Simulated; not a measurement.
# The (100) face of bcc W (10-atom slab): surface electronic structure, part 3 of 3

Wanted: the bands by layer, the work function or ionisation potential, and valence spectra of the (100) face of bcc W (10-atom slab). Spin–orbit coupling is left out of the bands unless a step names it.

What experiments report for this system:
- Band energy, second peak (surface resonance) in enhancement factor, relative to Fermi level; poorly resolved: -0.66 eV (field emission energy spectroscopy; clean facet of tungsten field emitter in ultrahigh vacuum; 300 K; poorly resolved feature on the tail of the Swanson hump; paper considers earlier determinations of this energy more reliable). “Surface States and Resonances in Field Emission from Low Index Facets of Clean Tungsten”, 2001, arxiv:cond-mat/0105500.

DFT, PBE, plane-wave PAW, default files, scalar-relativistic (the session's first sound run).

So far, work function, upper face (eV): step 3 (relaxing the atoms) 4.15.

## Step 4: Bands by layer (continued)

Regions along c: top from 19.9 to 26.1 Å, middle from 12.9 to 17.4 Å.

States with weight above 0.08 nearest the zero at M of the zone, within the window kept, -8.0 to 1.4 eV (levels that the program groups as degenerate share a row):

```csv
E (eV),"weight, total","weight, top","weight, middle"
-3.52,2.00,0.15,0.56
-3.50,2.00,0.35,0.74
-3.38,2.00,0.31,0.39
-3.05,2.00,0.43,0.59
-2.65,2.00,0.63,0.21
-2.64,2.00,0.59,0.34
-2.21,2.00,0.64,0.39
-1.60,2.00,0.52,0.52
-0.74,2.00,0.36,0.42
0.19,2.00,0.18,0.99
```

States with weight above 0.08 nearest the zero at Γ of the zone, within the window kept, -8.0 to 1.4 eV (levels that the program groups as degenerate share a row):

```csv
E (eV),"weight, total","weight, top","weight, middle"
-0.81,1.00,0.26,0.07
-0.72,2.00,0.55,0.46
-0.62,1.00,0.19,0.24
-0.46,1.00,0.30,0.31
-0.34,2.00,0.64,0.33
-0.25,1.00,0.49,0.00
-0.24,1.00,0.49,0.00
0.18,2.00,0.55,0.45
0.19,1.00,0.20,0.27
0.60,1.00,0.28,0.31
```

States with weight above 0.08 nearest the zero at X of the zone, within the window kept, -8.0 to 1.4 eV (levels that the program groups as degenerate share a row):

```csv
E (eV),"weight, total","weight, top","weight, middle"
-2.49,2.00,0.39,0.31
-2.32,2.00,0.53,0.57
-1.84,2.00,0.52,0.57
-1.45,2.00,0.43,0.62
-0.77,2.00,0.50,0.47
-0.43,2.00,0.41,0.40
-0.25,2.00,0.22,0.68
0.25,2.00,0.38,0.82
0.80,2.00,0.41,0.43
1.39,2.00,0.60,0.41
```

The largest force component on a free atom is 0.088 eV/Å, so the geometry isn't quite at rest for these settings. At the Fermi level the DOS is 6.99 states/eV a cell, and on the broadened curves W 5d holds 86 % of the total there.

## Step 5: With PBEsol

This step: DFT, PBEsol, plane-wave PAW, default files, scalar-relativistic.

The run is repeated with PBEsol on the same cell, to see how much the levels hang on the functional.

input.yaml reads:

```yaml
crystal:
  lattice:
    - [3.16469, 0.0, 0.0]
    - [0.0, 3.16469, 0.0]
    - [0.0, 0.0, 30.241105]
  atoms:
    - { symbol: W, position: [1.0, 1.0, 0.7319124239] }
    - { symbol: W, position: [0.5, 0.5, 0.6849078347] }
    - { symbol: W, position: [1.0, 1.0, 0.6310362077] }
    - { symbol: W, position: [0.5, 0.5, 0.578486467] }
    - { symbol: W, position: [1.0, 1.0, 0.526162156] }
    - { symbol: W, position: [0.5, 0.5, 0.473837844] }
    - { symbol: W, position: [1.0, 1.0, 0.421513533] }
    - { symbol: W, position: [0.5, 0.5, 0.3689637923] }
    - { symbol: W, position: [1.0, 1.0, 0.3150921653] }
    - { symbol: W, position: [0.5, 0.5, 0.2680875761] }
kpoints:
  mp_grid: { grid: [12, 12, 1] }
scf:
  occupations: { method: fermi_dirac, width: 0.05 }
  n_extra_bands: 11
hamiltonian:
  xc: pbesol
  pseudopotentials: { kind: paw }
output:
  forces: true
  write_potential: true
  volumetric_format: []
  eigenstates:
    kpoints:
      - [0.5, 0.5, 0.0]
      - [0.475, 0.475, 0.0]
      - [0.45, 0.45, 0.0]
      - [0.425, 0.425, 0.0]
      - [0.4, 0.4, 0.0]
      - [0.375, 0.375, 0.0]
      # [... 40 more points ...]
      - [0.5, 0.42857143, 0.0]
      - [0.5, 0.46428571, 0.0]
    e_range: [-8.0, 4.0]
    unfold:
      supercell_matrix: [[1, 0, 0], [0, 1, 0], [0, 0, 1]]
      layers:
        axis: 3
        edges: [0.135817, 0.342028, 0.426059, 0.573941, 0.657971, 0.864182]
```

Run with:

```
$ dft run input.yaml --threads 4 --pin off --max-ram 14336MiB --backend cpu --events-out ev --progress --plain --runs-dir out
```

Numbers of over 12 decimals in the logs are rounded to 6 here.

What it wrote:

```text
[...]
Crystal: 10 atoms, lattice volume = 302.873 Å³
Basis set: ecut = 420 eV, 5941 PW (Γ), exchange–correlation on 48×48×432 points (8 copies of the dense FFT grid, shifted against one another)
Bands: 81, of which v1, the nominal top of the filled ones, is band 70 counted from 1 (69 counted from 0)
Symmetry: 16 space group operations
[...]
k-points: 28 of 144
[...]
SCF iter   1: F=—  HF=-102560.251506 eV  |F-HF|=—  |Δ(HF+E_count)|=         —  Δρ=6.22e-3  dr2=6.26e-1  ethr=1.77e-3  ⟨swp⟩=8.4  Hψ=10369  notcnv=0  defer=1
[...]
SCF iter   9: F=-102560.208792 eV  HF=-102560.208792 eV  |F-HF|=3.16e-8  |Δ(HF+E_count)|=   4.39e-7  Δρ=2.24e-6  dr2=2.76e-8  ethr=7.14e-11  ⟨swp⟩=19.2  Hψ=20163  notcnv=0
SCF 1 converged in 9 iterations: F = -102560.208792 eV  dr2 = 2.76e-8
[...]
SCF converged after 9 iterations
Free energy (F): -102560.208792 eV
[...]
Internal energy: -102560.150821 eV  (E = F + TS)
E sigma→0 (E₀):  -102560.179807 eV
Entropy (-TS):   -0.057970 eV (-5.797 meV/atom)
Fermi energy:    9.747310 eV
[...]
--- Forces (eV/Å), atoms counted from 1 ---
  atom   1  W      0.00000000     0.00000000    -0.46461202
  atom   2  W      0.00000000     0.00000000    -0.02670904
  atom   3  W      0.00000000     0.00000000     0.00644267
  atom   4  W      0.00000000     0.00000000     0.22605349
  atom   5  W      0.00000000     0.00000000    -0.06069769
  atom   6  W      0.00000000     0.00000000     0.06069769
  atom   7  W      0.00000000    -0.00000000    -0.22605349
  atom   8  W      0.00000000     0.00000000    -0.00644267
  atom   9  W      0.00000000     0.00000000     0.02670904
  atom  10  W      0.00000000     0.00000000     0.46461202
  max |Σ_I F_I| component: 5.55e-17 eV/Å
--- Band table (eV; the first three rows and the last of 28) ---
  k-point 0: bands = [... 66 lower, 9.1125, 9.2898, 9.4153, 9.4153, 9.5049, 9.5115, 9.9293, 9.9293, ... 7 higher]
  k-point 1: bands = [... 66 lower, 9.2772, 9.3059, 9.4120, 9.4191, 9.6038, 9.7802, 9.8875, 10.1298, ... 7 higher]
  k-point 2: bands = [... 66 lower, 9.0904, 9.2375, 9.2384, 10.0070, 10.0114, 10.0612, 10.1261, 10.2919, ... 7 higher]
  k-point 27: bands = [... 66 lower, 9.9555, 9.9555, 11.6561, 11.6561, 11.8262, 11.8262, 11.8907, 11.8907, ... 7 higher]
```

The job ended after 32 s (4 threads of Arm Neoverse V1, shared host; peak memory 1.1 GiB).

This step gave:

```yaml
free_energy: -102560.2088 eV
energy_at_zero_smearing: -102560.1798 eV
smearing_term_ts: 0.05797 eV
fermi_energy: 9.747 eV
work_function_upper_face: 4.226 eV
work_function_lower_face: 4.226 eV
```

A(k,E), total over k along the path and E. Zero: Fermi level.

Ten even steps from '0' (0.1 eV⁻¹) to '9' (13.7 eV⁻¹), each cell a mean:
```
543222443221111001234444444455
022222233322223444333322232220
003111123343334454332222222100
000310112333334543332222210100
210133222344444323333334211012
011012233457775321244443320110
222000011235753343333333121222
112200112357676434532222223211
222333234552124566433333344322
345554456421112344344322454443
545677663100000133334555433345
556789731111111112344456667765
876544542100001111122223334678
222233343332222111111112223322
222333234322222333322211133222
111122223333333443211123542111
222211111333333321112445532222
111111110012221111134332011221
110011100100000011232210000011
000000110001111001200000000000
000000010000000011000000000000
000000000010000011000000000000
```
Columns: k along the path (Å⁻¹) from 0 to 3.39; rows upwards: E (eV) from -7.7 to 2.03.

Peaks of A(k,E) at the labelled points: for each region the eleven nearest the zero at most, each over 6 % of that point's highest, and the highest may be left out; weight and spread sum the levels within three half widths or 0.3 eV, so near peaks share levels. Peaks of the spectral function, the first 40 of 91 rows:

```csv
point,weight on,E (eV),A (1/eV),weight near the peak,rms spread of levels (eV)
M,total,-4.48,4.944,2,0
M,total,-3.5,15.9,8,0.062
M,total,-3.06,7.427,10,0.361
M,total,-2.64,10.14,8,0.3
M,total,-2.2,5.866,6,0.207
M,total,-1.6,5.018,2,0
M,total,-0.72,4.704,2,0
M,total,0.2,4.591,2,0
M,top,-4.48,1.119,0.477,0
M,top,-3.46,1.791,1.269,0.202
M,top,-3.04,1.526,1.966,0.285
M,top,-2.64,2.939,2.294,0.289
M,top,-2.2,1.771,1.86,0.209
M,top,-1.6,1.297,0.521,0
M,top,-0.72,0.858,0.357,0
M,top,0.2,0.466,0.177,0
M,middle,-5.34,0.733,0.248,0
M,middle,-4.48,1.427,0.565,0
M,middle,-3.52,6.494,3.196,0.051
M,middle,-3.06,2.148,2.28,0.34
M,middle,-2.64,1.657,1.533,0.333
M,middle,-2.2,1.174,0.943,0.216
M,middle,-1.6,1.285,0.522,0
M,middle,-0.72,1.03,0.421,0
M,middle,0.2,2.164,0.988,0
Γ,total,-4.18,5.863,3,0.07
Γ,total,-3.18,2.553,1,0
Γ,total,-1.96,2.965,1,0
Γ,total,-1.14,13.6,10,0.189
Γ,total,-0.72,11.08,10,0.265
Γ,total,-0.32,11,8,0.19
Γ,total,0.18,8.242,6,0.283
Γ,total,0.56,4.178,4,0.171
Γ,total,1.04,7.174,3,0.019
Γ,total,1.5,3.13,2,0.229
Γ,total,2.08,2.56,1,0
Γ,top,-4.92,1.02,0.737,0.216
Γ,top,-4.2,1.802,1.001,0.076
Γ,top,-3.18,0.42,0.152,0
Γ,top,-1.96,0.427,0.139,0
```

The planar mean, electrostatic potential oscillates, so the rows of the table below give means over windows of 1.54 Å about each position, cut where the curve ends. Its maxima inside the range that stand out by 2 % of the span (Å: eV): 8.8: -11.9, 10.4: -8.62, 11.9: -9.25, 13.6: -9.42, 15.1: -9.41, 16.7: -9.42, 18.3: -9.25, 19.9: -8.62, 21.4: -11.9. Its minima: 8.1: -15.0, 9.5: -15.4, 11.2: -15.1, 12.7: -15.2, 14.3: -15.3, 16.0: -15.3, 17.5: -15.2, 19.0: -15.1, 20.7: -15.4, 22.1: -15.0.

From the Fermi level. The planar mean, electrostatic potential by z; means over each step:

```csv
z (Å),"planar mean, electrostatic potential (eV)"
0.77,4.23
2.31,4.23
3.85,4.22
5.39,4.07
6.93,-0.575
8.47,-13.3
10.01,-12.1
11.55,-12.3
13.09,-12.4
14.63,-12.5
16.17,-12.5
17.71,-12.4
19.25,-12.3
20.79,-13.1
22.33,-10.7
23.87,2.83
25.41,4.18
26.95,4.22
28.49,4.23
30.03,4.23
```

Levels are drawn here with a half width of 0.15 eV, so heights of A(k,E) don't compare between steps with other widths.

Side by side:

```csv
quantity,this run,base run,difference
"work function, upper face (eV)",4.2259,4.1281,0.0978
"work function, lower face (eV)",4.2259,4.1281,0.0978
```

The two runs differ clearly in the work function, upper face: 4.23 eV against 4.13 eV.

## Step 6: Other settings: basis.ecutrho_ratio = 6

This step: DFT, PBE, plane-wave PAW, default files, scalar-relativistic; changed: basis.ecutrho_ratio = 6.

Some settings are changed to see whether the read-outs move.

input.yaml, the sections that differ from step 5:

```yaml
hamiltonian:
  xc: pbe
  pseudopotentials: { kind: paw }
output:
  forces: true
  write_potential: true
  volumetric_format: []
  dos:
    projected: true
    de: 0.05
    e_range: [-30, 12]
    method: { smearing: { sigma: 0.15, scheme: gaussian } }
basis:
  ecutrho_ratio: 6
# crystal, kpoints, scf: as in step 5
```

What it wrote:

```text
[...]
Crystal: 10 atoms, lattice volume = 302.873 Å³
Basis set: ecut = 420 eV, 5941 PW (Γ), exchange–correlation on 54×54×500 points (8 copies of the dense FFT grid, shifted against one another)
Bands: 81, of which v1, the nominal top of the filled ones, is band 70 counted from 1 (69 counted from 0)
Symmetry: 16 space group operations
[...]
k-points: 28 of 144
[...]
SCF iter   1: F=—  HF=-103843.247256 eV  |F-HF|=—  |Δ(HF+E_count)|=         —  Δρ=6.28e-3  dr2=7.66e-1  ethr=1.77e-3  ⟨swp⟩=8.3  Hψ=10280  notcnv=0  defer=1
[...]
SCF iter   9: F=-103843.206479 eV  HF=-103843.206479 eV  |F-HF|=1.64e-8  |Δ(HF+E_count)|=   7.48e-8  Δρ=1.71e-6  dr2=3.89e-8  ethr=7.14e-11  ⟨swp⟩=19.1  Hψ=19997  notcnv=0
SCF 1 converged in 9 iterations: F = -103843.206479 eV  dr2 = 3.89e-8
[...]
SCF converged after 9 iterations
Free energy (F): -103843.206479 eV
[...]
Internal energy: -103843.148533 eV  (E = F + TS)
E sigma→0 (E₀):  -103843.177506 eV
Entropy (-TS):   -0.057945 eV (-5.795 meV/atom)
Fermi energy:    9.886729 eV
[...]
--- Forces (eV/Å), atoms counted from 1 ---
  atom   1  W     -0.00000000     0.00000000     0.08761431
  atom   2  W      0.00000000     0.00000000    -0.03109745
  atom   3  W      0.00000000     0.00000000    -0.00274679
  atom   4  W      0.00000000     0.00000000     0.23664017
  atom   5  W     -0.00000000     0.00000000    -0.05714987
  atom   6  W     -0.00000000     0.00000000     0.05714987
  atom   7  W      0.00000000     0.00000000    -0.23664017
  atom   8  W      0.00000000     0.00000000     0.00274679
  atom   9  W      0.00000000     0.00000000     0.03109745
  atom  10  W     -0.00000000     0.00000000    -0.08761431
  max |Σ_I F_I| component: 2.78e-17 eV/Å
--- Band table (eV; the first three rows and the last of 28) ---
  k-point 0: bands = [... 66 lower, 9.2693, 9.4297, 9.5509, 9.5509, 9.6408, 9.6473, 10.0648, 10.0648, ... 7 higher]
  k-point 1: bands = [... 66 lower, 9.4153, 9.4434, 9.5517, 9.5569, 9.7521, 9.9186, 10.0248, 10.2666, ... 7 higher]
  k-point 2: bands = [... 66 lower, 9.2305, 9.3752, 9.3764, 10.1481, 10.1502, 10.1990, 10.2668, 10.4384, ... 7 higher]
  k-point 27: bands = [... 66 lower, 10.0769, 10.0769, 11.8026, 11.8026, 11.9575, 11.9575, 12.0210, 12.0210, ... 7 higher]
```

The job ended after 16 s (4 threads; peak memory 1.2 GiB).

Numbers from this step:

```yaml
free_energy: -103843.2065 eV
energy_at_zero_smearing: -103843.1775 eV
smearing_term_ts: 0.05795 eV
fermi_energy: 9.887 eV
work_function_upper_face: 4.128 eV
work_function_lower_face: 4.128 eV
```

The DOS has structure finer than the step of the table below, so its rows give means over 0.5 eV, whole bins alone (the curve runs from -11.2 to 1.12 eV). Peaks (eV: height): total -4.58: 10.6, -3.17: 16.1, -2.17: 14.3, -0.28: 9.93; W 5d -4.58: 8.78, -3.17: 15.6, -2.17: 12.8, -0.38: 8.63; W 6s -5.88: 2.40, -5.38: 2.15, -4.58: 1.59, -1.88: 1.33; W 6p* -1.77: 0.713, -1.07: 0.630, -0.28: 0.663, 0.23: 0.562.

* holds the states left over by the projection beside any projected weight of its own. The DOS by E, zero at the Fermi level; means over each step; values in states/eV/cell:

```csv
E (eV),total,W 5d,W 6s,W 6p*
-10.0,0,0,1.2e-5,0
-9.5,0.0525,7.9e-5,0.0520,3.5e-4
-9.0,0.259,0.00118,0.255,0.00288
-8.5,0.543,0.00747,0.526,0.00985
-8.0,0.750,0.0271,0.704,0.0191
-7.5,1.02,0.0729,0.913,0.0293
-7.0,1.25,0.164,1.05,0.0402
-6.5,1.92,0.467,1.40,0.0574
-6.0,4.55,2.48,1.98,0.0884
-5.5,6.24,4.24,1.89,0.108
-5.0,7.58,5.91,1.55,0.129
-4.5,9.68,8.03,1.48,0.178
-4.0,7.89,6.68,1.04,0.163
-3.5,8.81,8.32,0.310,0.182
-3.0,14.7,14.1,0.229,0.314
-2.5,12.5,11.5,0.575,0.371
-2.0,13.9,12.1,1.13,0.609
-1.5,10.2,8.84,0.877,0.527
-1.0,5.85,4.74,0.591,0.517
-0.5,8.26,7.28,0.525,0.457
0.0,7.81,6.75,0.515,0.545
0.5,6.00,5.17,0.434,0.387
```

The two runs compared:

```csv
quantity,this run,base run,difference
"work function, upper face (eV)",4.1283,4.1281,2.0e-4
"work function, lower face (eV)",4.1283,4.1281,2.0e-4
```

The work function move by 0.00 eV at most against the base run, and the converged energy is the same to the last digits.

## Step 7: Summary of results

| Item | Value |
| --- | --- |
| work function | 4.13 eV |
| W 5d centre of the filled part above −10 eV, from the plotted curve, middle | -3.14 eV |
| W 5d centre of the filled part above −10 eV, from the plotted curve, layer 1 | -2.06 eV |
| W 5d centre of the filled part above −10 eV, from the plotted curve, layer 3 | -3.06 eV |

In words: The Fermi level of the (100) face of bcc W (10-atom slab) lies 4.13 eV below the vacuum. Only the strongest levels a point were stored, too few to count surface states. At 21.2 eV the valence spectrum has its highest listed peaks within 10.8 eV at 0.3 eV (W 5d), 2.1 eV (W 5d), 3.0 eV (W 5d) and 4.5 eV (W 5d). At 1486.7 eV the valence spectrum has its highest listed peaks within 10.8 eV at 0.3 eV (W 5d), 2.1 eV (W 5d), 3.1 eV (W 5d) and 4.5 eV (W 5d). The shell named is the one with most of the intensity, cross sections included, not always the one with most states there. With PBEsol, the work function moves from 4.13 to 4.23 eV. No difference from the measured values is worked out, since they weren't matched one to one with these outputs. Small or evenly spaced maxima in the DOS and spectra can be ripples of the k-mesh or the slab's few quantum-well levels. Spin–orbit coupling is left out, which matters for the heavy atoms here.

[Logs are printed without paths, hosts, clocks, repeated set-up lines and the standing remarks that a program may print on its own settings, such as how far it seeks lower states.]

[Hosts, paths, dates, database ids (printed as entryN), source tags and the programs' standing remarks are cut or masked in the printed files.]

[Maps of the electrostatic potential energy from the program leave out the sawtooth potential of an applied field or a dipole correction, so their vacuum need not be flat; work functions include it.]
